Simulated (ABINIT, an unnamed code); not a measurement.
**TaC (Fm-3m): phonons by linear response**

How does TaC (Fm-3m) vibrate, and is this structure a minimum?

Calculated with ABINIT 10.8.3; DFT PBE, scalar-relativistic, plane waves, PseudoDojo norm-conserving pseudopotentials.

The database entry behind the starting cell differs from later determinations by our own check (0.1 to 0.3 % short, probably kX units), so it need not match the best structure at ambient conditions.

**1. The structure**

It takes space group Fm-3m (No. 225, cubic). Conventional cell: a = 4.446 Å, b = 4.446 Å, c = 4.446 Å, α = 90.00°, β = 90.00°, γ = 90.00°. Ta has 6 C at 2.22 Å nearest. Nearest to C lie 6 Ta at 2.22 Å. Farther neighbours are not listed.

**2. A probe with smearing**

A first run with smearing and empty bands tells whether the crystal has a gap, which decides between fixed occupations and smearing later on.

The input, probe.abi:

```
# ground state
tolvrs 1.0d-08
prtden 1
prtwf 1

# basis, mesh and filling
ecut 37.0
ngkpt 8 8 8
nshiftk 1
shiftk 0.0 0.0 0.0
istwfk *1
occopt 7
tsmear 0.005
nband 15
nstep 100
diemac 9.0
prtebands 0
prtgsr 0

# cell and atoms
acell 3*1.0 Angstrom
rprim 
    0.0 2.223 2.223
    2.223 0.0 2.223
    2.223 2.223 0.0
ntypat 2
znucl 73 6
natom 2
typat 1 2
xred 
    0.0 0.0 0.0
    0.5 0.5 0.5
pp_dirpath "./pseudo"
pseudos "Ta.upf, C.upf"
```

On the command line:

```bash
> OMP_NUM_THREADS=1 mpirun -n 4 abinit probe.abi > probe.log
```

Numbers of over 12 decimals in the logs are rounded to 6 here.

probe.abo, the main output file:

```text
[banners, grids, parts of the stress and lines that vanish by symmetry left out]
- input  file    -> probe.abi
- output file    -> probe.abo
- root for input  files -> probei
[...]
Symmetries : space group Fm -3 m (#225); Bravais cF (face-center cubic)
[...]
mpw =        1639          nfft =       46656          nkpt =          29
[...]
== DATASET  1 ==================================================================
[...]
cutoff_energies: {ecut:  37.0, pawecutdg:  -1.0, }
[...]
ETOT  1  -70.985783263558    -7.099E+01 1.548E-01 9.169E+02
 ETOT  2  -70.898893286709     8.689E-02 2.023E-02 1.516E+03
 ETOT  3  -71.170564659164    -2.717E-01 9.854E-03 1.036E+00
 ETOT  4  -71.170871162461    -3.065E-04 2.368E-03 2.734E-01
 ETOT  5  -71.170850931072     2.023E-05 1.546E-03 2.795E-01
 ETOT  6  -71.170901528401    -5.060E-05 7.182E-04 2.782E-02
 ETOT  7  -71.170906972678    -5.444E-06 2.287E-04 4.809E-04
 ETOT  8  -71.170907066383    -9.370E-08 1.847E-04 3.025E-06
 ETOT  9  -71.170907066978    -5.953E-10 7.567E-05 5.548E-09
 At SCF step    9       vres2   =  5.55E-09 < tolvrs=  1.00E-08 =>converged.
[...]
sigma(1 1)= -2.15034092E-04  sigma(3 2)=  0.00000000E+00
  sigma(2 2)= -2.15034092E-04  sigma(3 1)=  0.00000000E+00
  sigma(3 3)= -2.15034092E-04  sigma(2 1)=  0.00000000E+00
[...]
convergence: {deltae: -5.953E-10, res2:  5.548E-09, residm:  7.567E-05, diffor: null, }
etotal    :  -7.11709071E+01
[...]
sigma(1 1)= -2.15034092E-04  sigma(3 2)=  0.00000000E+00
  sigma(2 2)= -2.15034092E-04  sigma(3 1)=  0.00000000E+00
  sigma(3 3)= -2.15034092E-04  sigma(2 1)=  0.00000000E+00
[...]
- sigma(1 1)= -6.32652142E+00  sigma(3 2)=  0.00000000E+00
- sigma(2 2)= -6.32652142E+00  sigma(3 1)=  0.00000000E+00
- sigma(3 3)= -6.32652142E+00  sigma(2 1)=  0.00000000E+00
[...]
fcart     -0.0000000000E+00 -0.0000000000E+00 -0.0000000000E+00
           strten     -2.1503409242E-04 -2.1503409242E-04 -2.1503409242E-04
================================================================================

[key lines of the parts left out:]
pressure_GPa:   6.3265E+00
```

The job ended after 7.7 s (4 MPI ranks of AMD EPYC 9R14 (Zen 4), shared host).

Read from the output:

```
volume per atom   : 10.99 Å³
pressure          : 6.327 GPa
gap on the k-mesh : 0 eV
```

No gap opens on this mesh, so smearing is kept; the printed pressure holds the stress of the finite basis too.

**3. Relaxation**

The harmonic expansion needs vanishing forces, and a free crystal bears no stress, so cell and atoms are brought to rest. Stress is more sensitive to the basis than forces are: the last 3 Ha under the cutoff are smoothed with ecutsm, and the cutoff is raised above that of the later runs.

The input, relax.abi:

```
# relaxation
ionmov 2
optcell 2
dilatmx 1.08
ntime 40
tolmxf 1.0d-05
tolvrs 1.0d-14
prtwf 0
prtden 0
chksymtnons 0

# basis, mesh and filling
ecut 46.0
ecutsm 3.0
ngkpt 10 10 10
nshiftk 1
shiftk 0.0 0.0 0.0
istwfk *1
occopt 7
tsmear 0.01
nband 15
nstep 100
diemac 1000000.0
prtebands 0
prtgsr 0

# cell and atoms
acell 3*1.0 Angstrom
rprim 
    0.0 2.223 2.223
    2.223 0.0 2.223
    2.223 2.223 0.0
ntypat 2
znucl 73 6
natom 2
typat 1 2
xred 
    0.0 0.0 0.0
    0.5 0.5 0.5
pp_dirpath "./pseudo"
pseudos "Ta.upf, C.upf"
```

On the command line:

```bash
> OMP_NUM_THREADS=1 mpirun -n 4 abinit relax.abi > relax.log
```

relax.abo, the main output file:

```text
[banners, grids, parts of the stress and lines that vanish by symmetry left out]
- input  file    -> relax.abi
- output file    -> relax.abo
- root for input  files -> relaxi
[...]
Symmetries : space group Fm -3 m (#225); Bravais cF (face-center cubic)
[...]
mpw =        2812          nfft =       64000          nkpt =          47
[...]
== DATASET  1 ==================================================================
[...]
cutoff_energies: {ecut:  46.0, pawecutdg:  -1.0, }
[...]
ETOT  1  -70.985513339352    -7.099E+01 1.453E-01 1.267E+03
 ETOT  2  -70.941396712923     4.412E-02 3.201E-02 1.749E+03
 ETOT  3  -71.171249568913    -2.299E-01 4.861E-02 1.137E+00
 ETOT  4  -71.171645228056    -3.957E-04 8.866E-03 2.593E-01
 ETOT  5  -71.171647306361    -2.078E-06 3.052E-03 1.520E-01
[...]
At SCF step   11       vres2   =  2.00E-15 < tolvrs=  1.00E-14 =>converged.
[...]
sigma(1 1)= -2.22969688E-04  sigma(3 2)=  0.00000000E+00
  sigma(2 2)= -2.22969688E-04  sigma(3 1)=  0.00000000E+00
  sigma(3 3)= -2.22969688E-04  sigma(2 1)=  0.00000000E+00
[...]
convergence: {deltae:  1.108E-12, res2:  1.995E-15, residm:  1.850E-04, diffor: null, }
etotal    :  -7.11716697E+01
[...]
ETOT  1  -71.170699551104    -7.117E+01 1.143E-04 1.343E+01
[...]
At SCF step    9       vres2   =  4.00E-16 < tolvrs=  1.00E-14 =>converged.
[...]
sigma(1 1)=  5.60793289E-06  sigma(3 2)=  0.00000000E+00
  sigma(2 2)=  5.60793289E-06  sigma(3 1)=  0.00000000E+00
  sigma(3 3)=  5.60793289E-06  sigma(2 1)=  0.00000000E+00
[...]
convergence: {deltae: -5.969E-13, res2:  4.002E-16, residm:  6.924E-06, diffor: null, }
etotal    :  -7.11719894E+01
[...]
ETOT  1  -71.171988750432    -7.117E+01 3.241E-06 8.498E-03
[...]
At SCF step    8       vres2   =  8.82E-17 < tolvrs=  1.00E-14 =>converged.
[...]
sigma(1 1)=  1.36783060E-07  sigma(3 2)=  0.00000000E+00
  sigma(2 2)=  1.36783060E-07  sigma(3 1)=  0.00000000E+00
  sigma(3 3)=  1.36783060E-07  sigma(2 1)=  0.00000000E+00
[...]
convergence: {deltae: -2.444E-12, res2:  8.820E-17, residm:  1.136E-07, diffor: null, }
etotal    :  -7.11719896E+01
[...]
ETOT  1  -71.171989576492    -7.117E+01 4.952E-08 5.304E-06
[...]
ETOT  6  -71.171989577008    -8.527E-14 3.968E-09 2.711E-14
 ETOT  7  -71.171989577007     1.137E-12 1.103E-09 3.003E-17
 At SCF step    7       vres2   =  3.00E-17 < tolvrs=  1.00E-14 =>converged.
[...]
sigma(1 1)= -8.88144142E-11  sigma(3 2)=  0.00000000E+00
  sigma(2 2)= -8.88144142E-11  sigma(3 1)=  0.00000000E+00
  sigma(3 3)= -8.88144211E-11  sigma(2 1)=  0.00000000E+00
[...]
convergence: {deltae:  1.137E-12, res2:  3.003E-17, residm:  1.103E-09, diffor: null, }
etotal    :  -7.11719896E+01
[...]
At Broyd/MD step   4, gradients are converged :
[...]
sigma(1 1)= -8.88144142E-11  sigma(3 2)=  0.00000000E+00
  sigma(2 2)= -8.88144142E-11  sigma(3 1)=  0.00000000E+00
  sigma(3 3)= -8.88144211E-11  sigma(2 1)=  0.00000000E+00
[...]
- sigma(1 1)= -2.61301028E-06  sigma(3 2)=  0.00000000E+00
- sigma(2 2)= -2.61301028E-06  sigma(3 1)=  0.00000000E+00
- sigma(3 3)= -2.61301048E-06  sigma(2 1)=  0.00000000E+00
[...]
fcart     -0.0000000000E+00 -0.0000000000E+00 -0.0000000000E+00
           strten     -8.8814414156E-11 -8.8814414156E-11 -8.8814421095E-11
================================================================================

[key lines of the parts left out:]
pressure_GPa:   2.6130E-06
Total energy (etotal) [Ha]= -7.11719895770066E+01
```

Elapsed: 48 s, on 4 MPI ranks.

The steps of the relaxation:

```
step  energy less that of the first step (eV)  largest force (eV/Å)  volume (Å³)
   1                                   0.0000                0.0000        21.97
   2                                  -0.0087                0.0000        22.41
   3                                  -0.0087                0.0000        22.40
   4                                  -0.0087                0.0000        22.40
```

```
conventional cell, symmetrised  before  after  change
                         a (Å)   4.446  4.475  +0.7 %
                         b (Å)   4.446  4.475  +0.7 %
                         c (Å)   4.446  4.475  +0.7 %
              volume (Å³/atom)   10.99  11.20  +2.0 %
```

The relaxed structure:

```xyz
2
Lattice="0.0000 2.2375 2.2375 2.2375 0.0000 2.2375 2.2375 2.2375 0.0000" Properties=species:S:1:pos:R:3 pbc="T T T"
Ta    0.0000    0.0000    0.0000
C     2.2375    2.2375    2.2375
```

Numbers from this step:

```
volume per atom : 11.20 Å³
pressure        : 2.61e-6 GPa
```

The volume changes by +2.0 % in this run and stands +2.0 % from the first cell.

**4. Self-consistent run for the response**

The response is built on these wavefunctions, so the potential is converged far more tightly than an energy would need. Smearing stays on, as the first look found no gap above 0.3 eV.

The input, gs.abi:

```
# ground state
tolvrs 1.0d-16
prtden 1
prtwf 1

# basis, mesh and filling
ecut 37.0
ngkpt 10 10 10
nshiftk 1
shiftk 0.0 0.0 0.0
istwfk *1
occopt 7
tsmear 0.01
nband 15
nstep 100
diemac 1000000.0
prtebands 0
prtgsr 0

# cell and atoms
acell 3*1.0 Angstrom
rprim 
    0.0 2.237488551 2.237488551
    2.237488551 0.0 2.237488551
    2.237488551 2.237488551 0.0
ntypat 2
znucl 73 6
natom 2
typat 1 2
xred 
    0.0 0.0 0.0
    0.5 0.5 0.5
pp_dirpath "./pseudo"
pseudos "Ta.upf, C.upf"
```

On the command line:

```bash
> OMP_NUM_THREADS=1 mpirun -n 4 abinit gs.abi > gs.log
```

gs.abo, the main output file:

```text
[banners, grids, parts of the stress and lines that vanish by symmetry left out]
- input  file    -> gs.abi
- output file    -> gs.abo
- root for input  files -> gsi
[...]
Symmetries : space group Fm -3 m (#225); Bravais cF (face-center cubic)
[...]
mpw =        1660          nfft =       46656          nkpt =          47
[...]
== DATASET  1 ==================================================================
[...]
cutoff_energies: {ecut:  37.0, pawecutdg:  -1.0, }
[...]
ETOT  1  -70.985820081772    -7.099E+01 1.476E-01 9.231E+02
 ETOT  2  -70.932935536621     5.288E-02 5.456E-02 1.308E+03
 ETOT  3  -71.171542044246    -2.386E-01 1.396E-02 9.794E-01
 ETOT  4  -71.171822664270    -2.806E-04 9.264E-03 1.894E-01
 ETOT  5  -71.171817516170     5.148E-06 4.442E-03 1.458E-01
[...]
ETOT 11  -71.171847496280     2.814E-12 8.125E-05 2.943E-15
 ETOT 12  -71.171847496280    -2.842E-13 1.477E-04 2.548E-18
 At SCF step   12       vres2   =  2.55E-18 < tolvrs=  1.00E-16 =>converged.
[...]
sigma(1 1)=  9.55433996E-06  sigma(3 2)=  0.00000000E+00
  sigma(2 2)=  9.55433996E-06  sigma(3 1)=  0.00000000E+00
  sigma(3 3)=  9.55433996E-06  sigma(2 1)=  0.00000000E+00
[...]
convergence: {deltae: -2.842E-13, res2:  2.548E-18, residm:  1.477E-04, diffor: null, }
etotal    :  -7.11718475E+01
[...]
sigma(1 1)=  9.55433996E-06  sigma(3 2)=  0.00000000E+00
  sigma(2 2)=  9.55433996E-06  sigma(3 1)=  0.00000000E+00
  sigma(3 3)=  9.55433996E-06  sigma(2 1)=  0.00000000E+00
[...]
- sigma(1 1)=  2.81098386E-01  sigma(3 2)=  0.00000000E+00
- sigma(2 2)=  2.81098386E-01  sigma(3 1)=  0.00000000E+00
- sigma(3 3)=  2.81098386E-01  sigma(2 1)=  0.00000000E+00
[...]
fcart     -0.0000000000E+00 -0.0000000000E+00 -0.0000000000E+00
           strten      9.5543399574E-06  9.5543399574E-06  9.5543399573E-06
================================================================================

[key lines of the parts left out:]
pressure_GPa:  -2.8110E-01
```

Wall time 13 s (4 MPI ranks); 50 s of CPU time.

Numbers from this step:

```yaml
pressure: -0.2811 GPa
```

The cell stands at -0.28 GPa: the relaxation ran with a smoothed and higher cutoff, and the difference is a stress of the finite basis.

(Continued in part 2 of 4.)

[Host names and launcher messages were left out of these logs when they were recorded.]

[Logs are printed without paths, hosts, clocks, repeated set-up lines and the standing remarks that a program may print on its own settings, such as how far it seeks lower states.]

[Hosts, paths, dates, database ids (printed as entryN), source tags and the programs' standing remarks are cut or masked in the printed files.]
